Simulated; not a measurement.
# Magnetic state of LaMnO3 from several starts, part 2 of 2

Aim: find out whether LaMnO3 carries moments, and which collinear order costs least.

Plane-wave spin-polarised DFT; first run at PBE with U = 4 eV on Mn d; each input names its own settings.

So far, largest site moment (μB): step 2 (run 1 (ferro ++)) 3.46; step 3 (order 2, typed as antiferro q=(0,0,1/2) +−+−) 3.40.

### Step 4. Start 3: antiferro +−

Level of this step: PBE with U = 4 eV on Mn d; plane-wave spin-polarised DFT, collinear, default PAW files, self-consistent single point.

The density is converged from the given moments; the state reached depends on that start.

The shells start from the occupation matrices of the lowest run so far, in the hope that the orders share one orbital state.

Input file input.yaml:

```yaml
crystal:
  lattice:
    - [2.7504, 1.5879441804, 4.4253333333]
    - [-2.7504, 1.5879441804, 4.4253333333]
    - [0.0, -3.1758883608, 4.4253333333]
  atoms:
    - { symbol: La, position: [0.75, 0.75, 0.75] }
    - { symbol: La, position: [0.25, 0.25, 0.25] }
    - { symbol: Mn, position: [0.0, 0.0, 0.0], spin: 4.5 }
    - { symbol: Mn, position: [0.5, 0.5, 0.5], spin: -4.5 }
    - { symbol: O, position: [0.8067, 0.6933, 0.25] }
    - { symbol: O, position: [0.25, 0.8067, 0.6933] }
    - { symbol: O, position: [0.6933, 0.25, 0.8067] }
    - { symbol: O, position: [0.1933, 0.3067, 0.75] }
    - { symbol: O, position: [0.75, 0.1933, 0.3067] }
    - { symbol: O, position: [0.3067, 0.75, 0.1933] }
magnetization:
  spin_polarized: true
kpoints:
  mp_grid: { grid: [8, 8, 8] }
hamiltonian:
  xc: pbe
  hubbard:
    occupation_matrices:
      a2_more:
        matrix:
          - [0.9934, 0.0, 0.0, 0.0, 0.0]
          - [0.0, 0.8493, 0.0, 0.0651, -0.0844]
          - [0.0, 0.0, 0.8493, -0.0844, -0.0651]
          - [0.0, 0.0651, -0.0844, 0.9159, 0.0]
          - [0.0, -0.0844, -0.0651, 0.0, 0.9159]
      a2_less:
        matrix:
          - [0.0707, 0.0, 0.0, 0.0, 0.0]
          - [0.0, 0.1471, 0.0, -0.0269, 0.0494]
          - [0.0, 0.0, 0.1471, 0.0494, 0.0269]
          - [0.0, -0.0269, 0.0494, 0.111, 0.0]
          - [0.0, 0.0494, 0.0269, 0.0, 0.111]
      a3_more:
        matrix:
          - [0.9934, 0.0, 0.0, 0.0, 0.0]
          - [0.0, 0.8493, 0.0, -0.0651, -0.0844]
          - [0.0, 0.0, 0.8493, -0.0844, 0.0651]
          - [0.0, -0.0651, -0.0844, 0.9159, 0.0]
          - [0.0, -0.0844, 0.0651, 0.0, 0.9159]
      a3_less:
        matrix:
          - [0.0707, 0.0, 0.0, 0.0, 0.0]
          - [0.0, 0.1471, 0.0, 0.0269, 0.0494]
          - [0.0, 0.0, 0.1471, 0.0494, -0.0269]
          - [0.0, 0.0269, 0.0494, 0.111, 0.0]
          - [0.0, 0.0494, -0.0269, 0.0, 0.111]
    sites:
      - { site: 2, l: d, u_eff: 4.0, starting_ns: [{ spin: up, occupation_matrix: a2_more }, { spin: down, occupation_matrix: a2_less }] }
      - { site: 3, l: d, u_eff: 4.0, starting_ns: [{ spin: up, occupation_matrix: a3_less }, { spin: down, occupation_matrix: a3_more }] }
scf:
  occupations: { method: fermi_dirac, width: 0.05 }
  lower_state_search: "off"
checkpoint:
  write: ground.run
  compress: false
  write_wavefunctions: false
  write_every: 100000
```

Started as:

```
dft run input.yaml --threads 4 --pin off --max-ram 15360MiB --backend cpu --events-out ev --progress --plain --runs-dir out
```

Numbers of over 12 decimals in the logs are rounded to 6 here.

Log:

```text
[...]
Crystal: 10 atoms, lattice volume = 115.965 Å³
Basis set: ecut = 420 eV, 2253 PW (Γ)
Bands: 59, of which v1, the nominal top of the filled ones, is band 44 counted from 1 (43 counted from 0)
Symmetry: 6 space group operations
[...]
k-points: 90 of 512
[...]
Starting moments: Σ|m| = 9 μB on 2 of 10 sites
[...]
Free energy (F): -23708.643046 eV
[...]
Internal energy: -23708.595770 eV  (E = F + TS)
E sigma→0 (E₀):  -23708.619408 eV
Entropy (-TS):   -0.047276 eV (-4.728 meV/atom)
Fermi energy:    14.284968 eV
[...]
--- Specified on-site occupations, and those of the state reported ---
  electrons in the specified blocks: 10.2214 specified, 10.2690 found
[...]
Occupation matrices written to <dir>
[key lines of the parts left out:]
SCF converged after 15 iterations
Magnetization: -0.0000 μB (44.0000 up, 44.0000 down)
```

It took 36 s on 4 threads of Arm Neoverse V1, shared host; peak memory 1.4 GiB; 2.3 min of CPU time.

Site moment by atom:

```csv
atom,site moment (μB)
La1,0.00
La2,0.00
Mn3,3.28
Mn4,-3.28
O5,0.00
O6,0.00
O7,0.00
O8,0.00
O9,0.00
O10,0.00
```

The program warns that the typed orbital occupations were not kept in this run.

The run ends antiferromagnetic, with moments up to 3.28 μB, 110 meV an atom above the first run in free energy.

### Step 5. Run 4 (antiferro q=(1/2,1/2,1/2) +−+−)

A self-consistent run from these starting moments shows which magnetic state they lead to.

To compare like with like, the orbital state of the lowest run so far is carried over.

The cell is doubled to 20 atoms to hold this order.

Input file input.yaml:

```yaml
crystal:
  lattice:
    - [5.5008, 3.1758883608, 8.8506666666]
    - [0.0, 3.1758883608, 8.8506666666]
    - [2.7504, -1.5879441804, 8.8506666666]
  atoms:
    - { symbol: La, position: [0.625, 0.75, 0.75] }
    - { symbol: La, position: [0.125, 0.75, 0.75] }
    - { symbol: La, position: [0.875, 0.25, 0.25] }
    - { symbol: La, position: [0.375, 0.25, 0.25] }
    - { symbol: Mn, position: [0.0, 0.0, 0.0], spin: 4.5 }
    - { symbol: Mn, position: [0.5, 0.0, 0.0], spin: -4.5 }
    - { symbol: Mn, position: [0.75, 0.5, 0.5], spin: 4.5 }
    - { symbol: Mn, position: [0.25, 0.5, 0.5], spin: -4.5 }
    - { symbol: O, position: [0.9317, 0.6933, 0.25] }
    - { symbol: O, position: [0.4317, 0.6933, 0.25] }
    - { symbol: O, position: [0.375, 0.8067, 0.6933] }
    - { symbol: O, position: [0.875, 0.8067, 0.6933] }
    - { symbol: O, position: [0.8183, 0.25, 0.8067] }
    - { symbol: O, position: [0.3183, 0.25, 0.8067] }
    - { symbol: O, position: [0.5683, 0.3067, 0.75] }
    - { symbol: O, position: [0.0683, 0.3067, 0.75] }
    - { symbol: O, position: [0.125, 0.1933, 0.3067] }
    - { symbol: O, position: [0.625, 0.1933, 0.3067] }
    - { symbol: O, position: [0.6817, 0.75, 0.1933] }
    - { symbol: O, position: [0.1817, 0.75, 0.1933] }
magnetization:
  spin_polarized: true
kpoints:
  mp_grid: { grid: [4, 8, 8] }
hamiltonian:
  xc: pbe
  hubbard:
    occupation_matrices:
      a2_more:
        matrix:
          - [0.9934, 0.0, 0.0, 0.0, 0.0]
          - [0.0, 0.8493, 0.0, 0.0651, -0.0844]
          - [0.0, 0.0, 0.8493, -0.0844, -0.0651]
          - [0.0, 0.0651, -0.0844, 0.9159, 0.0]
          - [0.0, -0.0844, -0.0651, 0.0, 0.9159]
      a2_less:
        matrix:
          - [0.0707, 0.0, 0.0, 0.0, 0.0]
          - [0.0, 0.1471, 0.0, -0.0269, 0.0494]
          - [0.0, 0.0, 0.1471, 0.0494, 0.0269]
          - [0.0, -0.0269, 0.0494, 0.111, 0.0]
          - [0.0, 0.0494, 0.0269, 0.0, 0.111]
      a3_more:
        matrix:
          - [0.9934, 0.0, 0.0, 0.0, 0.0]
          - [0.0, 0.8493, 0.0, -0.0651, -0.0844]
          - [0.0, 0.0, 0.8493, -0.0844, 0.0651]
          - [0.0, -0.0651, -0.0844, 0.9159, 0.0]
          - [0.0, -0.0844, 0.0651, 0.0, 0.9159]
      a3_less:
        matrix:
          - [0.0707, 0.0, 0.0, 0.0, 0.0]
          - [0.0, 0.1471, 0.0, 0.0269, 0.0494]
          - [0.0, 0.0, 0.1471, 0.0494, -0.0269]
          - [0.0, 0.0269, 0.0494, 0.111, 0.0]
          - [0.0, 0.0494, -0.0269, 0.0, 0.111]
    sites:
      - { site: 4, l: d, u_eff: 4.0, starting_ns: [{ spin: up, occupation_matrix: a2_more }, { spin: down, occupation_matrix: a2_less }] }
      - { site: 5, l: d, u_eff: 4.0, starting_ns: [{ spin: up, occupation_matrix: a2_less }, { spin: down, occupation_matrix: a2_more }] }
      - { site: 6, l: d, u_eff: 4.0, starting_ns: [{ spin: up, occupation_matrix: a3_more }, { spin: down, occupation_matrix: a3_less }] }
      - { site: 7, l: d, u_eff: 4.0, starting_ns: [{ spin: up, occupation_matrix: a3_less }, { spin: down, occupation_matrix: a3_more }] }
scf:
  occupations: { method: fermi_dirac, width: 0.05 }
  lower_state_search: "off"
checkpoint:
  write: ground.run
  compress: false
  write_wavefunctions: false
  write_every: 100000
```

Log:

```text
[...]
Free energy (F): -47418.912141 eV
[...]
Internal energy: -47418.906095 eV  (E = F + TS)
E sigma→0 (E₀):  -47418.909118 eV
Entropy (-TS):   -0.006046 eV (-0.302 meV/atom)
Fermi energy:    14.165222 eV
[...]
--- Specified on-site occupations, and those of the state reported ---
  electrons in the specified blocks: 20.4428 specified, 20.4738 found
[...]
Occupation matrices written to <dir>
[key lines of the parts left out:]
SCF converged after 13 iterations
Magnetization: 0.0000 μB (88.0000 up, 88.0000 down)
```

Wall time 46 s (4 threads); peak memory 1.9 GiB.

The run ends antiferromagnetic, with moments up to 3.40 μB, 28.3 meV an atom above the first run in free energy.

### Step 6. Start 5: antiferro q=(0,1/2,1/2) +−−+

The shells start from the occupation matrices of the lowest run so far, in the hope that the orders share one orbital state.

The cell is doubled to 20 atoms to hold this order.

This run holds the same structure in another cell (a 10.894 → 5.447 Å, b 9.403 → 10.894 Å, α 34.0 → 30.3°, β 30.3 → 55.4°, γ 30.3 → 60.7°).

Input file input.yaml:

```yaml
crystal:
  lattice:
    - [2.7504, 1.5879441804, 4.4253333333]
    - [-5.5008, 3.1758883608, 8.8506666666]
    - [-2.7504, -1.5879441804, 8.8506666666]
  atoms:
    - { symbol: La, position: [0.75, 0.0, 0.75] }
    - { symbol: La, position: [0.75, 0.5, 0.75] }
    - { symbol: La, position: [0.25, 0.0, 0.25] }
    - { symbol: La, position: [0.25, 0.5, 0.25] }
    - { symbol: Mn, position: [0.0, 0.0, 0.0], spin: 4.5 }
    - { symbol: Mn, position: [0.0, 0.5, 0.0], spin: -4.5 }
    - { symbol: Mn, position: [0.5, 0.0, 0.5], spin: -4.5 }
    - { symbol: Mn, position: [0.5, 0.5, 0.5], spin: 4.5 }
    - { symbol: O, position: [0.8067, 0.22165, 0.25] }
    - { symbol: O, position: [0.8067, 0.72165, 0.25] }
    - { symbol: O, position: [0.25, 0.0567, 0.6933] }
    - { symbol: O, position: [0.25, 0.5567, 0.6933] }
    - { symbol: O, position: [0.6933, 0.72165, 0.8067] }
    - { symbol: O, position: [0.6933, 0.22165, 0.8067] }
    - { symbol: O, position: [0.1933, 0.77835, 0.75] }
    - { symbol: O, position: [0.1933, 0.27835, 0.75] }
    - { symbol: O, position: [0.75, 0.9433, 0.3067] }
    - { symbol: O, position: [0.75, 0.4433, 0.3067] }
    - { symbol: O, position: [0.3067, 0.27835, 0.1933] }
    - { symbol: O, position: [0.3067, 0.77835, 0.1933] }
magnetization:
  spin_polarized: true
kpoints:
  mp_grid: { grid: [8, 4, 8] }
hamiltonian:
  xc: pbe
  hubbard:
    occupation_matrices:
      a2_more:
        matrix:
          - [0.9934, 0.0, 0.0, 0.0, 0.0]
          - [0.0, 0.8493, 0.0, 0.0651, -0.0844]
          - [0.0, 0.0, 0.8493, -0.0844, -0.0651]
          - [0.0, 0.0651, -0.0844, 0.9159, 0.0]
          - [0.0, -0.0844, -0.0651, 0.0, 0.9159]
      a2_less:
        matrix:
          - [0.0707, 0.0, 0.0, 0.0, 0.0]
          - [0.0, 0.1471, 0.0, -0.0269, 0.0494]
          - [0.0, 0.0, 0.1471, 0.0494, 0.0269]
          - [0.0, -0.0269, 0.0494, 0.111, 0.0]
          - [0.0, 0.0494, 0.0269, 0.0, 0.111]
      a3_more:
        matrix:
          - [0.9934, 0.0, 0.0, 0.0, 0.0]
          - [0.0, 0.8493, 0.0, -0.0651, -0.0844]
          - [0.0, 0.0, 0.8493, -0.0844, 0.0651]
          - [0.0, -0.0651, -0.0844, 0.9159, 0.0]
          - [0.0, -0.0844, 0.0651, 0.0, 0.9159]
      a3_less:
        matrix:
          - [0.0707, 0.0, 0.0, 0.0, 0.0]
          - [0.0, 0.1471, 0.0, 0.0269, 0.0494]
          - [0.0, 0.0, 0.1471, 0.0494, -0.0269]
          - [0.0, 0.0269, 0.0494, 0.111, 0.0]
          - [0.0, 0.0494, -0.0269, 0.0, 0.111]
    sites:
      - { site: 4, l: d, u_eff: 4.0, starting_ns: [{ spin: up, occupation_matrix: a2_more }, { spin: down, occupation_matrix: a2_less }] }
      - { site: 5, l: d, u_eff: 4.0, starting_ns: [{ spin: up, occupation_matrix: a2_less }, { spin: down, occupation_matrix: a2_more }] }
      - { site: 6, l: d, u_eff: 4.0, starting_ns: [{ spin: up, occupation_matrix: a3_less }, { spin: down, occupation_matrix: a3_more }] }
      - { site: 7, l: d, u_eff: 4.0, starting_ns: [{ spin: up, occupation_matrix: a3_more }, { spin: down, occupation_matrix: a3_less }] }
scf:
  occupations: { method: fermi_dirac, width: 0.05 }
  lower_state_search: "off"
checkpoint:
  write: ground.run
  compress: false
  write_wavefunctions: false
  write_every: 100000
```

Log:

```text
[...]
Crystal: 20 atoms, lattice volume = 231.931 Å³
Basis set: ecut = 420 eV, 4511 PW (Γ), FFT grids on a1, a2−a3, −a1+a3
Bands: 117, of which v1, the nominal top of the filled ones, is band 88 counted from 1 (87 counted from 0)
Symmetry: 4 space group operations
[...]
k-points: 86 of 256
[...]
Starting moments: Σ|m| = 18 μB on 4 of 20 sites
[...]
Free energy (F): -47418.945395 eV
[...]
Internal energy: -47418.915910 eV  (E = F + TS)
E sigma→0 (E₀):  -47418.930652 eV
Entropy (-TS):   -0.029485 eV (-1.474 meV/atom)
Fermi energy:    14.301752 eV
[...]
--- Specified on-site occupations, and those of the state reported ---
  electrons in the specified blocks: 20.4428 specified, 20.4626 found
[...]
Occupation matrices written to <dir>
[key lines of the parts left out:]
SCF converged after 16 iterations
Magnetization: 0.0000 μB (88.0000 up, 88.0000 down)
```

The job ended after 75 s (4 threads; peak memory 3.8 GiB; 4.9 min of CPU time).

The run ends antiferromagnetic, with moments up to 3.42 μB, 26.7 meV an atom above the first run in free energy.

### Step 7. Ranking

Lowest of the starts tried; no proof of the ground state. Ranking, by row:

```csv
typed order,final state,order kept,energy over the lowest (meV an atom),energy (meV a magnetic atom),largest moment (μB),net moment (μB a cell),atoms
ferro ++,ferromagnetic,yes,0,0,3.458,8,10
"antiferro q=(0,1/2,1/2) +--+",antiferromagnetic,yes,26.68,133.4,3.419,0,20
"antiferro q=(1/2,1/2,1/2) +-+-",antiferromagnetic,yes,28.34,141.7,3.403,0,20
"antiferro q=(0,0,1/2) +-+-",antiferromagnetic,yes,28.69,143.4,3.403,0,20
antiferro +-,antiferromagnetic,yes,109.6,548.2,3.284,0,10
```

### Step 8. Do the couplings give these energies?

Couplings from a run on the lowest state (constrained moments), for some of the shells:

```csv
pair,distance (Å),mean J (meV),range within the shell (meV)
Mn–Mn,3.87,19.4,0
Mn–Mn,5.45,0.0898,0
Mn–Mn,5.50,0.112,0
Mn–Mn,6.64,-0.0185,0
Mn–Mn,6.73,-0.00500,0
Mn–Mn,7.74,1.13,0
Mn–Mn,8.62,-0.00368,0
Mn–Mn,8.69,-0.0277,0
```

With E = −Σ J e·e over ordered pairs, summed pair by pair out to 11.61 Å, the orders cost (meV a magnetic atom):

```csv
typed order,self-consistent,from the couplings
ferro ++,0.0,0.0
"antiferro q=(0,1/2,1/2) +--+",133.4,78.3
"antiferro q=(1/2,1/2,1/2) +-+-",141.7,129.7
"antiferro q=(0,0,1/2) +-+-",143.4,129.8
antiferro +-,548.2,229.9
```

### Step 9. Summary of results

```yaml
lowest_state_found: ferromagnetic (typed ferro ++)
largest_site_moment_in_that_state: 3.46 μB
net_moment_a_cell_in_that_state: 8 μB
next_state: antiferromagnetic, 133 meV a magnetic atom higher
```

**Reading.** Of the runs that finished, the ferromagnetic state from the start «ferro ++» lies lowest, with moments up to 3.46 μB, 133 meV a magnetic atom below the next, an antiferromagnetic state. The moments on Mn change by no more than 6 % between the orders, so they keep their size. Some runs did not keep the orbital occupations they were started from; how far that moves their energies was not tested. The couplings rank the orders as the self-consistent runs do; the largest miss is 318 meV, on an order at 548 meV.

To bear in mind: Only free energies at a smearing of 0.05 eV are compared; with states at the Fermi level the differences shift at zero width. Only the starts of this study were tried, which is no proof of the ground state: further patterns and wavevectors are not in the ranking. The cell is a database entry; whether it is the phase that this substance takes at low temperature was not checked, so the results belong to this structure alone. This state has no gap, for one spin at least. Whether the real crystal is a metal was not checked: correlation or a distortion that this level or cell lacks can open a gap in such compounds, and a U can create order in a metal. The orders may have ended in unlike orbital states under U, so the ranking may not be one of magnetic orders alone and the state may not be the lowest.

[Logs and program files are shortened in this print: banners, set-up blocks, solver, clock and traceback lines can be left out without a mark of their own.]

[Logs are printed without paths, hosts, clocks, repeated set-up lines and the standing remarks that a program may print on its own settings, such as how far it seeks lower states.]

[Hosts, paths, dates, database ids (printed as entryN), source tags and the programs' standing remarks are cut or masked in the printed files.]

[Where a cell is said to come from a database of computed structures, the database is the Materials Project.]
